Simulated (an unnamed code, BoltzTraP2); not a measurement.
**SrGaSnH: deformation potentials from strained cells**

Wanted: volume and shear deformation potentials of SrGaSnH, with elastic constants from the same runs. The cell was relaxed beforehand at this level; its volume lies 9.6 % under that of the starting entry.

Main program and level: unnamed code; DFT LDA, scalar-relativistic, plane waves, PAW.

### Step 1. The structure

Symmetry: P3m1, No. 156, trigonal system. The conventional cell has a = 4.373 Å, b = 4.373 Å, c = 4.933 Å, α = 90.00°, β = 90.00°, γ = 120.00°. Nearest to Sr lie 3 H at 2.54 Å. Ga has 1 H at 1.72 Å and 3 Sn at 2.63 Å nearest. Sn has 3 Ga at 2.63 Å nearest. H has 1 Ga at 1.72 Å and 3 Sr at 2.54 Å nearest. Farther neighbours are not listed.

### Step 2. Tight relaxation

The runs that follow take small differences, which need a base closer to rest than an ordinary relaxation gives.

Input file input.yaml:

```yaml
crystal:
  lattice:
    - [4.3729560412, 0.0, 0.0]
    - [-2.1864780206, 3.7870910213, 0.0]
    - [0.0, 0.0, 4.9334907929]
  atoms:
    - { symbol: Sr, position: [0.0, 0.0, -0.0021026737] }
    - { symbol: Ga, position: [0.6666666667, 0.3333333333, 0.5976009285] }
    - { symbol: Sn, position: [0.3333333333, 0.6666666667, 0.44830821] }
    - { symbol: H, position: [0.6666666667, 0.3333333333, 0.9454935352] }
kpoints:
  mp_grid: { grid: [9, 9, 8] }
hamiltonian:
  xc: lda
scf:
  occupations: { method: fixed }
output:
  forces: true
  stress: true
  eigenvalues: true
relax:
  adjacent_minimum: "off"
  f_tol: 0.001
  max_steps: 60
  cell: { stress_tol: 0.01 }
```

Command:

```bash
dft run input.yaml --threads 2 --pin off --max-ram 5120MiB --backend cpu --events-out ev --progress --plain --runs-dir out
```

Numbers of over 12 decimals in the logs are rounded to 6 here.

Log:

```text
Engine: dft, x86_64-unknown-linux-gnu
Pseudopotentials: kind: paw
Pseudopotential: Sr, paw, valence charge 10, recommended cutoff 420 eV (normal), Sr.paw
Pseudopotential: Ga, paw, valence charge 13, recommended cutoff 420 eV (normal), Ga.paw
Pseudopotential: Sn, paw, valence charge 14, recommended cutoff 420 eV (normal), Sn.paw
[...]
cell:  # Å, volume = 81.7058 Å³
    - [4.372892, 0, 0]
    - [-2.186446, 3.787036, 0]
    - [0, 0, 4.933836]
  atoms:
    - { symbol: Sr, position: [-3.2380348472491276e-17, -1.8501404250113574e-17, -0.0020547] }
    - { symbol: Ga, position: [0.666667, 0.333333, 0.597538] }
    - { symbol: Sn, position: [0.333333, 0.666667, 0.448345] }
    - { symbol: H, position: [0.666667, 0.333333, 0.945472] }
[key lines of the parts left out:]
SCF converged after 9 iterations
Free energy (F): -13048.587747 eV
Fermi energy:    9.229031 eV
P = ⅓ Tr σ = 0.0021 GPa (0.021 kbar)
```

Wall time 22 s (2 threads of Intel Xeon 6975P-C (Granite Rapids), shared host); peak memory 0.51 GiB; 42 s of CPU time.

Little changed from the start: no atom moved by 0.005 Å and no cell edge by 0.1 %.

This step gave:

```
free energy                         : -13048.5877 eV
pressure                            : 0.002145 GPa
energy per atom                     : -3262.1469 eV
volume per atom                     : 20.43 Å³
VBM k                               : 0, 0, -0.5
CBM k                               : 0, 0.4444, -0.125
gap on the ground-state mesh        : 0.4763 eV
direct gap on the ground-state mesh : 0.6854 eV
```

### Step 3. Curvature at the band edges

The curvature is taken from levels at small steps around each extremum, in 13 directions and at two step lengths.

Input file input.yaml:

```yaml
crystal:
  lattice:
    - [4.3728923778, 0.0, 0.0]
    - [-2.1864461889, 3.7870358872, 0.0]
    - [0.0, 0.0, 4.933835676]
  atoms:
    - { symbol: Sr, position: [0.0, 0.0, -0.0020546998] }
    - { symbol: Ga, position: [0.6666666667, 0.3333333333, 0.5975381845] }
    - { symbol: Sn, position: [0.3333333333, 0.6666666667, 0.4483448277] }
    - { symbol: H, position: [0.6666666667, 0.3333333333, 0.9454716876] }
kpoints:
  mp_grid: { grid: [9, 9, 8] }
hamiltonian:
  xc: lda
scf:
  occupations: { method: gaussian, width: 0.01 }
  n_extra_bands: 10
output:
  eigenvalues: true
  eigenstates:
    kpoints:
      - [0.0, 0.433210575, -0.167816109]
      - [0.00556774, 0.430426705, -0.167816109]
      - [0.0, 0.438032379, -0.167816109]
      - [0.0, 0.433210575, -0.161534154]
      - [0.003936986, 0.434651612, -0.167816109]
      - [0.003936986, 0.427832551, -0.167816109]
      - [0.003936986, 0.431242082, -0.163374096]
      - [0.003936986, 0.431242082, -0.172258122]
      [... 204 more points cut here ...]
checkpoint:
  read: start.run
  write: ck
  compress: false
  write_wavefunctions: false
  write_every: 100000
```

Log:

```text
[...]
Crystal: 4 atoms, lattice volume = 81.706 Å³
Basis set: ecut = 420 eV, 1583 PW (Γ)
Bands: 29, of which v1, the nominal top of the filled ones, is band 19 counted from 1 (18 counted from 0)
Symmetry: 6 space group operations
[...]
k-points: 81 of 648 (time reversal used)
[...]
--- Band table (eV; the first three rows and the last of 81) ---
  k-point 0: bands = [... 15 lower, 4.4362, 7.3606, 8.4865, 8.4865, 10.0251, 12.3116, 12.3116, 12.6736, ... 6 higher]
  k-point 1: bands = [... 15 lower, 4.1262, 7.6149, 8.5618, 8.5618, 10.1405, 11.8441, 11.8441, 12.7456, ... 6 higher]
  k-point 2: bands = [... 15 lower, 3.4848, 8.1462, 8.7739, 8.7739, 10.3400, 11.2406, 11.2406, 12.4699, ... 6 higher]
  k-point 80: bands = [... 15 lower, 1.8985, 4.8459, 6.1495, 7.5912, 10.9596, 13.0503, 13.0654, 13.6507, ... 6 higher]
[key lines of the parts left out:]
SCF converged after 3 iterations
Free energy (F): -13048.587747 eV
Fermi energy:    9.467050 eV
```

Elapsed: 12 s, on 2 threads; peak memory 0.58 GiB; 24 s of CPU time.

Numbers from this step:

| Quantity | Value |
| --- | --- |
| gap | 0.4629 eV |
| least direct gap at the extrema | 0.6854 eV |

Principal masses from central differences at 0.008 and 0.03 1/Å; none where several bands meet, where no mass tensor could be fitted or where the gap at the point is too small for a parabola. Band extrema:

```tsv
band	point	k1	k2	k3	valleys in the zone	degeneracy	E - E_VBM (eV)	direct gap there (eV)	m1 (m_e)	m2 (m_e)	m3 (m_e)	DOS mass of one valley (m_e)	conductivity mass (m_e)	non-parabolicity (1/eV)
conduction	(0,0.43,-0.17)	0	0.4332	-0.1678	6	1	0.4629	1.52	0.0842	0.486	0.639	0.297	0.194	0.74
conduction	K	0.3333	0.3333	0	2	1	0.4777	1.387	0.175	0.459	0.46	0.333	0.298	-
conduction	A	0	0	-0.5	1	1	0.6854	0.6854	0.0335	0.0335	0.193	0.0601	0.0462	2
valence	A	0	0	-0.5	1	2	0	0.6854	-	-	-	-	-	-
```

The refined gap is 0.463 eV, 13 meV under the value on the ground-state mesh, which misses an extremum.

### Step 4. Strained cell: uniform, +0.5 %

Uniform scaling of the cell gives the volume potentials and the stiffness against it.

The cell differs from the one that the last finished run ended in (a 4.373 → 4.395 Å, b 4.373 → 4.395 Å, c 4.934 → 4.959 Å).

Input file input.yaml:

```yaml
crystal:
  lattice:
    - [4.3947568397, 0.0, 0.0]
    - [-2.1973784199, 3.8059710666, 0.0]
    - [0.0, 0.0, 4.9585048544]
  atoms:
    - { symbol: Sr, position: [0.0, 0.0, -0.0020546998] }
    - { symbol: Ga, position: [0.6666666667, 0.3333333333, 0.5975381845] }
    - { symbol: Sn, position: [0.3333333333, 0.6666666667, 0.4483448277] }
    - { symbol: H, position: [0.6666666667, 0.3333333333, 0.9454716876] }
kpoints:
  mp_grid: { grid: [9, 9, 6] }
hamiltonian:
  xc: lda
scf:
  occupations: { method: gaussian, width: 0.01 }
  n_extra_bands: 8
output:
  forces: true
  stress: true
  eigenvalues: true
  eigenstates:
    kpoints:
      - [-0.433210575, 0.433210575, 0.167816109]
      - [0.0, -0.433210575, 0.167816109]
      - [-0.433210575, 0.0, -0.167816109]
      - [0.333333333, 0.333333333, 0.0]
      - [0.0, 0.0, 0.5]
      - [0.0, 0.0, 0.5]
  write_potential: true
  volumetric_format: npy
relax:
  adjacent_minimum: "off"
  f_tol: 0.002
  max_steps: 30
```

Log:

```text
[...]
k-point 61: bands = [... 15 lower, 1.7496, 4.7098, 6.0002, 7.4290, 10.7454, 12.8129, 12.8306, 13.4373, ... 4 higher]
--- Relaxed structure (6 steps of the walk, 4 accepted, 0 SCFs on fresh bases) ---
  F+E_penalty+E_count = -13048.58468967 eV   max|allowed force component| = 7.120e-4 eV/Å
  atoms:
[...]
- { symbol: Ga, position: [0.666667, 0.333333, 0.597695] }
    - { symbol: Sn, position: [0.333333, 0.666667, 0.449141] }
    - { symbol: H, position: [0.666667, 0.333333, 0.944280] }
[key lines of the parts left out:]
SCF converged after 5 iterations
Free energy (F): -13048.584690 eV
Fermi energy:    9.268597 eV
P = ⅓ Tr σ = -0.7569 GPa (-7.569 kbar)
```

Wall time 23 s (2 threads); peak memory 0.5 GiB.

The steps of the relaxation:

```tsv
step	energy less that of the first step (eV)	largest force component (eV/Å)
1	0.0000	0.0385
2	0.0003	0.0586
3	-0.0001	0.0168
4	-0.0001	0.0211
5	-0.0002	0.0041
6	-0.0002	0.0007
```

Relaxation steps 2, 4 were tried and not accepted.

Forces are held to the 6 operations that the run works with; a distortion that breaks them can't arise in this run.

The relaxed structure:

```xyz
4
Lattice="4.3948 0.0000 0.0000 -2.1974 3.8060 0.0000 0.0000 0.0000 4.9585" Properties=species:S:1:pos:R:3 pbc="T T T"
Sr    0.0000    0.0000   -0.0090
Ga    2.1974    1.2687    2.9637
Sn    0.0000    2.5373    2.2271
H     2.1974    1.2687    4.6822
```

From the run's Fermi level; bands 1 to 19 are filled. Levels at the listed points:

```tsv
k1	k2	k3	band 17 (eV)	band 18 (eV)	band 19 (eV)	band 20 (eV)	band 21 (eV)	band 22 (eV)
-0.4332	0.4332	0.1678	-3.803	-1.909	-1.258	0.2241	1.284	2.728
0	-0.4332	0.1678	-3.803	-1.909	-1.258	0.2241	1.284	2.728
-0.4332	0	-0.1678	-3.803	-1.909	-1.258	0.2241	1.284	2.728
0.3333	0.3333	0	-4.072	-3.109	-1.108	0.2815	2.341	3.083
0	0	0.5	-0.3617	-0.2268	-0.2268	0.3772	1.098	1.098
0	0	0.5	-0.3617	-0.2268	-0.2268	0.3772	1.098	1.098
```

The pressure is -0.76 GPa.

### Step 5. Strained cell: uniform, -0.5 %

The same strain reversed: the difference of the two runs gives the linear term.

The cell differs from the one that the last finished run ended in (a 4.395 → 4.351 Å, b 4.395 → 4.351 Å, c 4.959 → 4.909 Å).

input.yaml, as its differences from that of step 4:

```diff
@@ -2,5 +2,5 @@
   lattice:
-    - [4.3947568397, 0.0, 0.0]
-    - [-2.1973784199, 3.8059710666, 0.0]
-    - [0.0, 0.0, 4.9585048544]
+    - [4.3510279159, 0.0, 0.0]
+    - [-2.175513958, 3.7681007078, 0.0]
+    - [0.0, 0.0, 4.9091664976]
   atoms:
```

Log:

```text
[...]
Crystal: 4 atoms, lattice volume = 80.486 Å³
Basis set: ecut = 420 eV, 1571 PW (Γ)
Bands: 27, of which v1, the nominal top of the filled ones, is band 19 counted from 1 (18 counted from 0)
Symmetry: 6 space group operations
[...]
k-points: 62 of 486 (time reversal used)
[...]
k-point 61: bands = [... 15 lower, 2.0508, 4.9851, 6.3026, 7.7571, 11.1781, 13.2922, 13.3042, 13.8675, ... 4 higher]
--- Relaxed structure (6 steps of the walk, 5 accepted, 0 SCFs on fresh bases) ---
  F+E_penalty+E_count = -13048.58457398 eV   max|allowed force component| = 1.782e-4 eV/Å
  atoms:
[...]
- { symbol: Ga, position: [0.666667, 0.333333, 0.597382] }
    - { symbol: Sn, position: [0.333333, 0.666667, 0.447546] }
    - { symbol: H, position: [0.666667, 0.333333, 0.946712] }
[key lines of the parts left out:]
SCF converged after 3 iterations
Free energy (F): -13048.584574 eV
Fermi energy:    9.642867 eV
P = ⅓ Tr σ = 0.8145 GPa (8.145 kbar)
```

Wall time 20 s (2 threads); peak memory 0.48 GiB.

Step by step:

```tsv
step	energy less that of the first step (eV)	largest force component (eV/Å)
1	0.0000	0.0416
2	0.0002	0.0555
3	-0.0001	0.0176
4	-0.0001	0.0170
5	-0.0002	0.0002
6	-0.0002	0.0002
```

Relaxation step 2 was tried and not accepted.

The run keeps the 6 symmetry operations that it works with, so distortions that break them were not tested.

Final coordinates:

```xyz
4
Lattice="4.3510 0.0000 0.0000 -2.1755 3.7681 0.0000 0.0000 0.0000 4.9092" Properties=species:S:1:pos:R:3 pbc="T T T"
Sr    0.0000    0.0000   -0.0115
Ga    2.1755    1.2560    2.9326
Sn    0.0000    2.5121    2.1971
H     2.1755    1.2560    4.6476
```

From the run's Fermi level; bands 1 to 19 are filled. Levels at the listed points:

```tsv
k1	k2	k3	band 17 (eV)	band 18 (eV)	band 19 (eV)	band 20 (eV)	band 21 (eV)	band 22 (eV)
-0.4332	0.4332	0.1678	-3.874	-1.956	-1.307	0.2516	1.292	2.756
0	-0.4332	0.1678	-3.874	-1.956	-1.307	0.2516	1.292	2.756
-0.4332	0	-0.1678	-3.874	-1.956	-1.307	0.2516	1.292	2.756
0.3333	0.3333	0	-4.181	-3.151	-1.162	0.2227	2.356	3.107
0	0	0.5	-0.363	-0.2227	-0.2227	0.5453	1.082	1.082
0	0	0.5	-0.363	-0.2227	-0.2227	0.5453	1.082	1.082
```

The pressure is 0.81 GPa.

First to last step the energy falls by 0.000 eV; the largest move, 0.006 Å, is that of H4.

### Step 6. Strained cell: along x, +0.5 %

A stretch along x gives the potentials and stresses for that axis.

The cell differs from the one that the last finished run ended in (a 4.351 → 4.395 Å, b 4.351 → 4.378 Å, c 4.909 → 4.934 Å).

input.yaml, as its differences from that of step 5:

```diff
@@ -2,5 +2,5 @@
   lattice:
-    - [4.3510279159, 0.0, 0.0]
-    - [-2.175513958, 3.7681007078, 0.0]
-    - [0.0, 0.0, 4.9091664976]
+    - [4.3947568397, 0.0, 0.0]
+    - [-2.1973784199, 3.7870358872, 0.0]
+    - [0.0, 0.0, 4.933835676]
   atoms:
```

Log:

```text
[...]
Crystal: 4 atoms, lattice volume = 82.114 Å³
Basis set: ecut = 420 eV, 1591 PW (Γ)
Bands: 27, of which v1, the nominal top of the filled ones, is band 19 counted from 1 (18 counted from 0)
Symmetry: 2 space group operations
[...]
k-points: 140 of 486 (time reversal used)
[...]
--- Relaxed structure (4 steps of the walk, 3 accepted, 0 SCFs on fresh bases) ---
  F+E_penalty+E_count = -13048.58683221 eV   max|allowed force component| = 1.652e-3 eV/Å
  atoms:
    - { symbol: Sr, position: [0.000150878, 0.000301756, -0.00197977] }
    - { symbol: Ga, position: [0.666735, 0.333471, 0.597418] }
    - { symbol: Sn, position: [0.333107, 0.666214, 0.448450] }
    - { symbol: H, position: [0.666674, 0.333347, 0.945412] }
[key lines of the parts left out:]
SCF converged after 4 iterations
Free energy (F): -13048.586832 eV
Fermi energy:    9.382143 eV
P = ⅓ Tr σ = -0.3004 GPa (-3.004 kbar)
```

Wall time 31 s (2 threads); peak memory 0.58 GiB.

No atom moved by 0.005 Å in the relaxation.

From the run's Fermi level; bands 1 to 19 are filled. Levels at the listed points:

```tsv
k1	k2	k3	band 17 (eV)	band 18 (eV)	band 19 (eV)	band 20 (eV)	band 21 (eV)	band 22 (eV)
-0.4332	0.4332	0.1678	-3.813	-1.906	-1.26	0.2511	1.303	2.751
0	-0.4332	0.1678	-3.808	-1.947	-1.255	0.2041	1.313	2.732
-0.4332	0	-0.1678	-3.813	-1.906	-1.26	0.2511	1.303	2.751
0.3333	0.3333	0	-4.1	-3.102	-1.107	0.2778	2.363	3.09
0	0	0.5	-0.3472	-0.2398	-0.2071	0.4225	1.083	1.105
0	0	0.5	-0.3472	-0.2398	-0.2071	0.4225	1.083	1.105
```

### Step 7. Strained cell: along x, -0.5 %

The same strain reversed: the difference of the two runs gives the linear term.

The cell differs from the one that the last finished run ended in (a 4.395 → 4.351 Å, b 4.378 → 4.367 Å, γ 120.1 → 119.9°).

input.yaml, as its differences from that of step 6:

```diff
@@ -2,4 +2,4 @@
   lattice:
-    - [4.3947568397, 0.0, 0.0]
-    - [-2.1973784199, 3.7870358872, 0.0]
+    - [4.3510279159, 0.0, 0.0]
+    - [-2.175513958, 3.7870358872, 0.0]
     - [0.0, 0.0, 4.933835676]
```

Log:

```text
[...]
Crystal: 4 atoms, lattice volume = 81.297 Å³
Basis set: ecut = 420 eV, 1583 PW (Γ)
Bands: 27, of which v1, the nominal top of the filled ones, is band 19 counted from 1 (18 counted from 0)
Symmetry: 2 space group operations
[...]
k-points: 140 of 486 (time reversal used)
[...]
--- Relaxed structure (4 steps of the walk, 3 accepted, 0 SCFs on fresh bases) ---
  F+E_penalty+E_count = -13048.58680249 eV   max|allowed force component| = 6.460e-4 eV/Å
  atoms:
    - { symbol: Sr, position: [-0.000136582, -0.000273164, -0.00214742] }
    - { symbol: Ga, position: [0.666558, 0.333117, 0.597682] }
    - { symbol: Sn, position: [0.333555, 0.667111, 0.448210] }
    - { symbol: H, position: [0.666689, 0.333379, 0.945555] }
[key lines of the parts left out:]
SCF converged after 4 iterations
Free energy (F): -13048.586802 eV
Fermi energy:    9.535786 eV
P = ⅓ Tr σ = 0.3130 GPa (3.130 kbar)
```

Wall time 29 s (2 threads); peak memory 0.62 GiB.

No atom moved by 0.005 Å in the relaxation.

From the run's Fermi level; bands 1 to 19 are filled. Levels at the listed points:

```tsv
k1	k2	k3	band 17 (eV)	band 18 (eV)	band 19 (eV)	band 20 (eV)	band 21 (eV)	band 22 (eV)
-0.4332	0.4332	0.1678	-3.874	-1.967	-1.314	0.2155	1.262	2.722
0	-0.4332	0.1678	-3.88	-1.925	-1.319	0.2628	1.253	2.742
-0.4332	0	-0.1678	-3.874	-1.967	-1.314	0.2155	1.262	2.722
0.3333	0.3333	0	-4.162	-3.168	-1.172	0.2178	2.324	3.089
0	0	0.5	-0.3876	-0.253	-0.2175	0.4852	1.07	1.088
0	0	0.5	-0.3876	-0.253	-0.2175	0.4852	1.07	1.088
```

### Step 8. Strained cell: along z, +0.5 %

A stretch along z gives the potentials and stresses for that axis.

The cell differs from the one that the last finished run ended in (a 4.351 → 4.373 Å, c 4.934 → 4.959 Å; other edges change by under 0.2 %).

input.yaml, as its differences from that of step 7:

```diff
@@ -2,5 +2,5 @@
   lattice:
-    - [4.3510279159, 0.0, 0.0]
-    - [-2.175513958, 3.7870358872, 0.0]
-    - [0.0, 0.0, 4.933835676]
+    - [4.3728923778, 0.0, 0.0]
+    - [-2.1864461889, 3.7870358872, 0.0]
+    - [0.0, 0.0, 4.9585048544]
   atoms:
```

Log:

```text
[...]
Crystal: 4 atoms, lattice volume = 82.114 Å³
Basis set: ecut = 420 eV, 1607 PW (Γ)
Bands: 27, of which v1, the nominal top of the filled ones, is band 19 counted from 1 (18 counted from 0)
Symmetry: 6 space group operations
[...]
k-points: 62 of 486 (time reversal used)
[...]
k-point 61: bands = [... 15 lower, 1.8460, 4.8066, 6.0942, 7.5403, 10.8830, 12.9808, 12.9941, 13.5703, ... 4 higher]
--- Relaxed structure (6 steps of the walk, 5 accepted, 0 SCFs on fresh bases) ---
  F+E_penalty+E_count = -13048.58726825 eV   max|allowed force component| = 1.977e-4 eV/Å
  atoms:
[...]
- { symbol: Ga, position: [0.666667, 0.333333, 0.597967] }
    - { symbol: Sn, position: [0.333333, 0.666667, 0.448878] }
    - { symbol: H, position: [0.666667, 0.333333, 0.944449] }
[key lines of the parts left out:]
SCF converged after 3 iterations
Free energy (F): -13048.587268 eV
Fermi energy:    9.412157 eV
P = ⅓ Tr σ = -0.1696 GPa (-1.696 kbar)
```

The job ended after 21 s (2 threads; peak memory 0.49 GiB; 41 s of CPU time).

From the run's Fermi level; bands 1 to 19 are filled. Levels at the listed points:

```tsv
k1	k2	k3	band 17 (eV)	band 18 (eV)	band 19 (eV)	band 20 (eV)	band 21 (eV)	band 22 (eV)
-0.4332	0.4332	0.1678	-3.859	-1.933	-1.308	0.2289	1.245	2.72
0	-0.4332	0.1678	-3.859	-1.933	-1.308	0.2289	1.245	2.72
-0.4332	0	-0.1678	-3.859	-1.933	-1.308	0.2289	1.245	2.72
0.3333	0.3333	0	-4.126	-3.165	-1.163	0.2301	2.31	3.09
0	0	0.5	-0.394	-0.2301	-0.2301	0.4481	1.091	1.091
0	0	0.5	-0.394	-0.2301	-0.2301	0.4481	1.091	1.091
```

(Part 1 of 2 ends here.)

[Launcher and loader lines and one remark on files are left out of these logs.]

[Logs are printed without paths, hosts, clocks, repeated set-up lines and the standing remarks that a program may print on its own settings, such as how far it seeks lower states.]

[Hosts, paths, dates, database ids (printed as entryN), source tags and the programs' standing remarks are cut or masked in the printed files.]
